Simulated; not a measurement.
# Mo_Al in AlN (F-43m), charge −1, part 2 of 2

How does the lattice of AlN (F-43m) respond to Mo_Al at charge −1, and which states lie at the filling edge? The model is a cell of 54 host atoms with 1 Al taken out and 1 Mo put in.

Plane-wave PAW DFT, r2SCAN; relaxation and single points of a defect supercell at fixed charge in a uniform background.

So far: The structure; Relaxing the atoms, r2SCAN.

### Step 3. Single point on the relaxed structure

Level of this step: plane-wave PAW DFT, r2SCAN; single point of a charged defect supercell on the structure relaxed with r2SCAN; PAW set soft_1.

The relaxed structure is kept and the sampling changed to a 2×2×2 shifted mesh. This run also reports how far each state near the gap is spread, and the spin density at the nuclei.

The sampling is now a 2×2×2 shifted mesh.

Input file qm1_M4.point/input.yaml:

```yaml
crystal:
  checkpoint: "../qm1_M4.relax.run"
  host: checkpoint
total_charge: -1
basis:
  ecutwfc: 500
  xc_grid: 2
hamiltonian:
  xc: r2scan
  pseudopotentials: { kind: paw, paw: { folder: soft_1 } }
kpoints:
  mp_grid: { grid: [2, 2, 2], shift: [0.5, 0.5, 0.5] }
magnetization:
  spin_polarized: true
  initial_magnetization: 4
  spin_locking: { lock_magnetization: hard }
scf:
  occupations: { method: fermi_dirac, width: 0.01 }
  max_iter: 60
output:
  forces: true
  eigenvalues: true
  charged_corrections:
    epsilon: 4.64
    static_epsilon: 8.51
    defect_position: [0.333333, 0.666667, 0.666667]
  eigenstates: { localisation: true }
  populations: true
  efg: {}
  band_densities: [{ bands: [v1, v1] }, { bands: [c1, c1] }]
  write_density: true
  write_potential: true
  volumetric_format: npy
  elf: true
checkpoint:
  read: "../qm1_M4.relax.run"
  write: "../qm1_M4.point.run"
  compress: false
  write_wavefunctions: false
  write_every: 100000
```

The run is started by

```bash
$ dft run input.yaml --threads 4 --pin off --max-ram 7536MiB --backend cpu --events-out ev --progress --plain --runs-dir out
```

Numbers of over 12 decimals in the logs are rounded to 6 here.

The log of the run:

```text
[...]
crystal.checkpoint: the structure is that of <dir>, a `relax` run, at its step 8: its result, under r2scan at a charge of -1 e; 54 atoms read, 1 with a starting moment; crystal.structure_sha256 for this input is
Mo: output.efg is read without spin–orbit coupling, which moves field gradients at and beside such atoms by some per cent and up to a factor of two; PAW files take it under magnetization.noncollinear and magnetization.spin_orbit
[...]
Crystal: 54 atoms, lattice volume = 563.102 Å³
Basis set: ecut = 500 eV, 14331 PW (Γ), exchange–correlation on 144×144×144 points (8 copies of the dense FFT grid, shifted against one another)
Bands: 170, of which v1, the nominal top of the filled ones, is band 114 counted from 1 (113 counted from 0)
Symmetry: 1 space group operations
[...]
k-points: 4 of 8 (time reversal used)
[...]
Stability of the state it starts from, as read at its close in the collinear treatment: not read, because the mixer in use, unlike msr1, does not test its closes by its own steps (another_mixer); its run was given moments
Starting moments: Σ|m| = 4 μB on 1 of 54 sites; this step starts from the density that it was given
[...]
SCF iter  10: F=-29478.744072 eV  HF=-29478.744072 eV  |F-HF|=5.42e-10  |Δ(HF+E_count)|=   2.14e-8  Δρ=1.21e-6 (↑1.21e-6 ↓1.20e-6)  dr2=2.84e-8  dr2_τ=2.82e-10  dr2_m=3.61e-10  M=4.000 μB ∫|m|=4.144 μB  ethr=4.39e-11  ⟨swp⟩=12.0  Hψ=7506  notcnv=0
SCF 1 converged in 10 iterations: F = -29478.744072 eV  dr2 = 2.84e-8
[...]
this state was not tested for a lower state beside it, because the mixer in use, unlike msr1, does not test its closes by its own steps (another_mixer; see scf.mixing.algorithm and scf.lower_state_search)
SCF converged after 10 iterations
Magnetization: 4.0000 μB (116.0000 up, 112.0000 down)
Absolute magnetization: 4.1473 μB (∫|ρ↑−ρ↓|, with the PAW one-centre terms)
[...]
Per-site moments (μB) at R_I (Å): [(0.000725291, 0.773829), (0.00141464, 0.777958), (0.000698978, 0.774640), [... 51 left out ...]
Free energy (F): -29478.744072 eV
[...]
Internal energy: -29478.744072 eV  (E = F + TS)
E sigma→0 (E₀):  -29478.744072 eV
Fermi energy:    10.571120 (↑ 10.571120, ↓ 9.022522) eV
[...]
--- Forces (eV/Å), atoms counted from 1 ---
  atom   1  Al     0.05677964     0.01449495     0.06044999
  atom   2  N     -0.04780554    -0.02550239    -0.03162357
  [... 10 atoms left out ...]
  atom  13  Al     0.12084237    -0.06742942    -0.06907444
  [... 3 atoms left out ...]
  atom  17  Al     0.05271295     0.01498178    -0.00197479
  atom  18  N     -0.02100924     0.00835867     0.00171873
  [... 6 atoms left out ...]
  atom  25  Al    -0.07499814     0.11655211    -0.06375343
  [... 4 atoms left out ...]
  atom  30  N      0.01279369    -0.02247965    -0.00857798
  atom  31  Al     0.11508403     0.11337521     0.08750391
  [... 1 atom left out ...]
  atom  33  Al     0.00938614     0.00807572     0.04826830
  atom  34  N      0.05711573     0.05183109    -0.12905379
  atom  35  Mo    -0.06442919    -0.05094611     0.31463517
  atom  36  N     -0.03640128    -0.04376931    -0.16032085
  [... 18 atoms left out ...]
  max |Σ_I F_I| component: 9.87e-3 eV/Å
--- PAW observables at the nuclei: V_zz in 10²¹ V/m², potentials from the cell's mean, atoms counted from 1 ---
  [... 24 lines on atoms farther from the defect left out ...]
  atom  13  Al V_zz =    -0.831208   η = 0.3814   by run symmetry: allowed
            electrostatic potential = -1231.367470 V   contact ρ = 10108.012425 e/Å³   contact ρ_s (e/Å³): all electrons +0.058072, valence +0.057724
  [... 6 lines on atoms farther from the defect left out ...]
  atom  17  Al V_zz =    -0.790168   η = 0.5147   by run symmetry: allowed
[...]
atom  18  N  V_zz =    +1.180672   η = 0.0241   by run symmetry: allowed
[...]
atom  25  Al V_zz =    -0.823617   η = 0.3891   by run symmetry: allowed
[...]
atom  30  N  V_zz =    +1.181435   η = 0.0236   by run symmetry: allowed
[...]
atom  31  Al V_zz =    -0.774828   η = 0.2792   by run symmetry: allowed
[...]
atom  33  Al V_zz =    -0.718052   η = 0.0460   by run symmetry: allowed
[...]
atom  34  N  V_zz =    +0.500821   η = 0.0511   by run symmetry: allowed
[...]
atom  35  Mo V_zz =    +9.917571   η = 0.6574   by run symmetry: allowed
[...]
atom  36  N  V_zz =    +0.723460   η = 0.4630   by run symmetry: allowed
[...]
--- Charged-cell corrections in eV (Makov–Payne, q = -1.000 e, ε = 4.640 of the electrons, 8.510 with the ions) ---
[...]
E_corr1          = +0.542727  (monopole, q²α_M/2εL)
  F Makov-Payne    = n/a  (the rows are of the electrons' constant alone; dft place-levels tells what screens the charge)
[...]
--- Band table (eV; the first three rows and the last of 8) ---
[...]
[... further k-points left out ...]
--- Löwdin populations: 54 sites ---
  site symbol       q [e]    m [muB]
     0     Al      1.8979     0.0056
     1      N      6.0555     0.0019
  [... 10 atoms left out ...]
    12     Al      1.9445     0.0695
  [... 3 atoms left out ...]
    16     Al      1.9394     0.0664
    17      N      5.9505     0.0509
  [... 6 atoms left out ...]
    24     Al      1.9445     0.0694
  [... 4 atoms left out ...]
    29      N      5.9503     0.0509
    30     Al      1.9444     0.0552
  [... 1 atom left out ...]
    32     Al      1.9376     0.0476
    33      N      6.0220     0.1130
    34     Mo     13.0911     2.7070
    35      N      6.0201     0.1086
  [... 18 atoms left out ...]
  spilling = 0.008278 (of n_electrons = 228.000000)
--- Band densities, each state counted as filled ---
  window                                       electrons  max residual (eV)  cut levels
  bands: [v1, v1]                    1.000000 + 1.000000             9.8e-5           0
  bands: [c1, c1]                    1.000000 + 1.000000             9.9e-5           0
```

The job ended after 2 min (4 threads of Arm Neoverse V1, shared host; peak memory 3.1 GiB).

The column dr2 measures how far the density is from self-consistency, as an energy; F and HF (Harris–Foulkes) agree once it is small.

Under r2SCAN at a 2×2×2 shifted mesh the largest force component on this structure is 0.31 eV/Å, so it isn't at rest in these settings.

From eigenstates.tsv, first k-point; energies on the run's zero. The participation number counts the atoms that a state is spread over, of 54; bands count from 0.

```csv
spin,band,energy (eV),occupation,participation,largest share on,share
down,106,6.701,1.00,16.0,N36,0.17
down,107,6.705,1.00,24.1,N12,0.08
down,108,6.777,1.00,24.3,N32,0.11
down,109,6.818,1.00,25.9,N50,0.07
down,110,6.966,1.00,21.4,N32,0.12
down,111,6.980,1.00,24.4,N32,0.10
down,112,11.605,0.00,7.8,Mo35,0.33
down,113,11.615,0.00,7.1,Mo35,0.36
down,114,11.829,0.00,12.2,Mo35,0.26
down,115,12.025,0.00,3.3,Mo35,0.54
down,116,12.123,0.00,4.9,Mo35,0.44
up,110,6.914,1.00,21.9,N32,0.10
up,111,6.940,1.00,23.7,N32,0.10
up,112,9.308,1.00,2.4,Mo35,0.63
up,113,9.471,1.00,2.3,Mo35,0.65
up,114,10.100,1.00,6.8,Mo35,0.35
up,115,10.328,1.00,6.4,Mo35,0.36
up,116,11.089,0.00,5.4,Mo35,0.40
up,117,12.129,0.00,42.5,Mo35,0.07
up,118,12.268,0.00,44.5,Al37,0.04
up,119,12.426,0.00,47.3,Al9,0.04
up,120,12.444,0.00,45.9,Al9,0.04
```

Under r2SCAN at the first k-point of a 2×2×2 shifted mesh, the highest filled state is spin up, spread over 6 of 54 atoms, and the lowest empty one, 0.76 eV above it, is spin up, spread over 5 of 54 atoms.

Valence electrons by atom (Löwdin), nearest atoms first, with the excess over far atoms of the same element, which can also hold differences between inequivalent host sites (the log counts sites from 0):

```csv
atom,distance from the centre (Å),electrons,excess
Mo35,0.15,13.091,-
N34,2.05,6.022,-0.036
N36,2.05,6.020,-0.038
N18,2.11,5.950,-0.107
N30,2.12,5.950,-0.108
Al31,3.05,1.944,0.046
Al33,3.07,1.938,0.039
Al13,3.07,1.945,0.046
```

The largest moments in the atoms' spheres: Mo35 1.46, N34 0.07, N36 0.07, N30 0.04, N18 0.04, N8 0.02 μB.

Contact couplings A = (2/3) μ0 ge μB gN μN ρs / (2S h), for each element's most abundant magnetic isotope:

```csv
atom,isotope,distance from the centre (Å),contact spin density (e/Å³),A (MHz)
Mo35,95Mo,0.15,-3.58,38.8
Al47,27Al,3.13,0.192,8.3
Al5,27Al,3.12,0.191,8.2
Al51,27Al,3.12,0.114,4.9
Al21,27Al,3.12,0.114,4.9
Al53,27Al,3.12,0.110,4.7
Al23,27Al,3.11,0.110,4.7
N34,14N,2.05,0.307,3.7
N36,14N,2.05,0.269,3.2
Al29,27Al,3.09,0.0721,3.1
```

Spin density in the ac plane at fractional y = 0.667, through the centre, with atoms of Al and Mo within 0.45 Å of it.

Values in e/Å³, 13 rows by 16 columns, each cell a mean:
```
 0.00  0.01  0.03  0.03  0.02  0.00  0.00  0.00  0.00  0.00  0.00  0.00  0.00  0.00  0.00  0.01
 0.01  0.00  0.04  0.09  0.08  0.02  0.00  0.01  0.01  0.00  0.00  0.00  0.00  0.00  0.01  0.01
 0.02 -0.01  0.01  0.15  0.29  0.13  0.01  0.01  0.01  0.00  0.00  0.00  0.00  0.00  0.00  0.01
 0.00  0.00  0.01  0.13  0.50  0.57  0.18  0.01  0.00  0.00  0.00  0.00  0.00  0.00  0.00  0.00
 0.00  0.01  0.04  0.14  0.45  0.65  0.43  0.07  0.01  0.00  0.00  0.00  0.00  0.00  0.00  0.00
 0.00  0.00  0.03  0.07  0.16  0.25  0.21  0.07  0.02  0.01  0.00  0.00  0.00  0.00  0.00  0.00
 0.00  0.00  0.00  0.02  0.04  0.03  0.01  0.01  0.01  0.00  0.00  0.00  0.00  0.00  0.00  0.00
 0.00  0.00  0.00  0.00  0.01  0.00  0.00  0.01  0.01  0.00  0.00  0.00  0.00  0.00  0.00  0.00
 0.00  0.00  0.00  0.00  0.00  0.00  0.00  0.01  0.01  0.00  0.00  0.00  0.00  0.00  0.00  0.00
 0.00  0.00  0.00  0.00  0.00  0.00  0.00  0.00  0.01  0.00  0.00  0.00  0.00  0.00  0.00  0.00
 0.00  0.00  0.00  0.00  0.00  0.00  0.00  0.00  0.00  0.00  0.00  0.00  0.00  0.00  0.00  0.00
 0.00  0.01  0.01  0.00  0.00  0.00  0.00  0.00  0.00  0.00  0.00  0.00  0.00  0.00  0.00  0.00
 0.00  0.00  0.00  0.00  0.00  0.00  0.00  0.00  0.00  0.00  0.00  0.00  0.00  0.00  0.00  0.00
```
Columns run along a (9.3 Å), rows up along c (9.3 Å). Atoms in or near the plane, at fractional coordinates: Al at (0.00, 0.00), Al at (0.00, 0.33), Al at (0.00, 0.66), Al at (0.33, 0.00), Al at (0.33, 0.34), Mo at (0.32, 0.68), Al at (0.67, 0.00), Al at (0.67, 0.33), Al at (0.67, 0.66).

ELF of down spins in the ac plane at fractional y = 0.667, through the centre, with atoms of Al and Mo within 0.45 Å of it. It is the smooth field of the valence electrons, not physical close to the nuclei.

Ten even steps from '0' (0.02) to '9' (0.83), each cell a mean:
```
00135530000244420000244310
32211111122211111232211112
89862002588852003799741025
89985000489986313799984126
89996122259999722799998415
79996268636999941499999722
27996378874689950059999820
11576268577357840104888720
00133138889413420000355410
22221002677300111222211111
79863100123211003688741014
89997411466765213799985115
89999731589998622799998414
69999951279999831499999721
27999960038999950059999820
11688860003788850004888720
00135530000245530000345410
22221111233211111222211111
89863002689852003689741014
89997312699986213799985115
89999732699998623799998414
79999951389999931599999821
17999960049999940059999830
11688860003788840104888720
```
Columns run along a (9.3 Å), rows up along c (9.3 Å). Atoms in or near the plane, at fractional coordinates: Al at (0.00, 0.00), Al at (0.00, 0.33), Al at (0.00, 0.66), Al at (0.33, 0.00), Al at (0.33, 0.34), Mo at (0.32, 0.68), Al at (0.67, 0.00), Al at (0.67, 0.33), Al at (0.67, 0.66).

Electrostatic potential energy in the ac plane at fractional y = 0.667, through the centre, with atoms of Al and Mo within 0.45 Å of it. With pseudopotentials it is smooth inside the atoms' cores, unlike the true potential.

Ten even steps from '_' (-17 eV) to '@' (17 eV), each cell a mean:
```
%%##--++####++--##@@++--**####====%%%%====####**==++
------++##%%##++--==----**######==--==--==######**==
++==++**##%%%%##**++==++####%%####**++==**####%%####
##****##############****##############****##%%######
##**++**##++====++####++++####****####==--**####****
==++++****--______--****++****----==++++--==**++----
++==**##**::________::**####++--++**==++******==--**
@@++==**##++__________==####**--##@@##--++####++==%%
@@##--++####--________::**####====%%%%====####**--++
====--++####**--______::**######==--==--==**####**==
++====**##%%%%##++==--++##########**====++########**
##****################################****##########
##**==++####******####**######****####++==**##******
==**==--++**==----++**++++****----==++++--==**++----
++==++******--++**====******++--++++==++******==--**
@@++==**####==++@@@@==++####**--##@@##--**####++==%%
@@##--++####++--**%%++--**####====%%%%====####**--++
====--++######++--==----**######==--==--==**####**==
++==++**########**++==++####%%####**====++##########
##****##############****##############****##########
##**====####****####++--++####****####==--**##******
==**==--++**==----++**----**++----==++++--==**++----
++--++******--==++====******++--++++--++******==--**
@@**==**##**--**@@%%--++####**--##@@##--**####++==%%
```
Columns run along a (9.3 Å; values clipped at the 3rd and 97th percentile), rows up along c (9.3 Å). Atoms in or near the plane, at fractional coordinates: Al at (0.00, 0.00), Al at (0.00, 0.33), Al at (0.00, 0.66), Al at (0.33, 0.00), Al at (0.33, 0.34), Mo at (0.32, 0.68), Al at (0.67, 0.00), Al at (0.67, 0.33), Al at (0.67, 0.66).

From the caveats of place-levels on the r2SCAN run of this state at a 2×2×2 shifted mesh, each cut to its opening words:

- charge −1 (4 μB): its alignment with the host at atomic sites is doubtful: the mean over the far sites moves by +0.2134 eV from their farther parts to their nearer, more than [...]
- charge −1 (4 μB): flagged: stability check not made

### Step 4. Outcome

* charge: −1
* total moment: 4.00 μB, locked in the input
* energy gained in the first finished relaxation of this state as set up: 2.96 eV, from the randomly displaced start
* largest displacement from the ideal sites: 0.22 Å
* neighbours of Mo35: N 2.03, N 2.03, N 2.13, N 2.15, Al 2.96, Al 2.96, Al 3.00, Al 3.00 Å
* correction by place-levels, image charge and alignment (r2SCAN): -0.16 eV
* move of Mo35 off its site: 0.14 Å
* highest filled state at the first k-point: spin up, spread over 6 of 54 atoms
* lowest empty state at the first k-point: 0.76 eV above it, spin up, spread over 5 of 54 atoms

At charge −1 the cell relaxes by 2.96 eV from its start (a figure that depends in part on that start) in its first finished relaxation; after the last one (r2SCAN) atoms stand up to 0.22 Å from the ideal sites; at the first k-point the highest filled state is spread over 6 of 54 atoms and the lowest empty one lies 0.76 eV above it. place-levels (r2SCAN) holds charge −1 at 4 μB (lowest), 2 μB (0.23 eV over the lowest) and 0 μB (0.83 eV over the lowest), and puts (0/−1) at 3.79 eV above the valence top, with a gap of 3.92 eV. The energy fell by 2.962 eV from the randomly displaced start; against the sites as typed, N18 ends farthest off, by 0.22 Å, once the mean shift is taken out. Against a neutral run at the same places, place-levels reads the difference in charge as narrow (1.11 Å where it is widest against the cell, wide from 1.31 Å); the carrier so read can be that of either run. What this leaves open: r2SCAN makes the gap too small and tends to spread out bound carriers; force components of up to 0.31 eV/Å remain in a run at the final settings.

[Logs are printed without paths, hosts, clocks, repeated set-up lines and the standing remarks that a program may print on its own settings, such as how far it seeks lower states.]

[Hosts, paths, dates, database ids (printed as entryN), source tags and the programs' standing remarks are cut or masked in the printed files.]

[A defect's name tells the site on which it was built; relaxed atoms can leave that site.]

[For some hosts the program warned that the k-mesh of the response run may be too coarse for force constants and the static dielectric constant; such warnings are not shown here.]
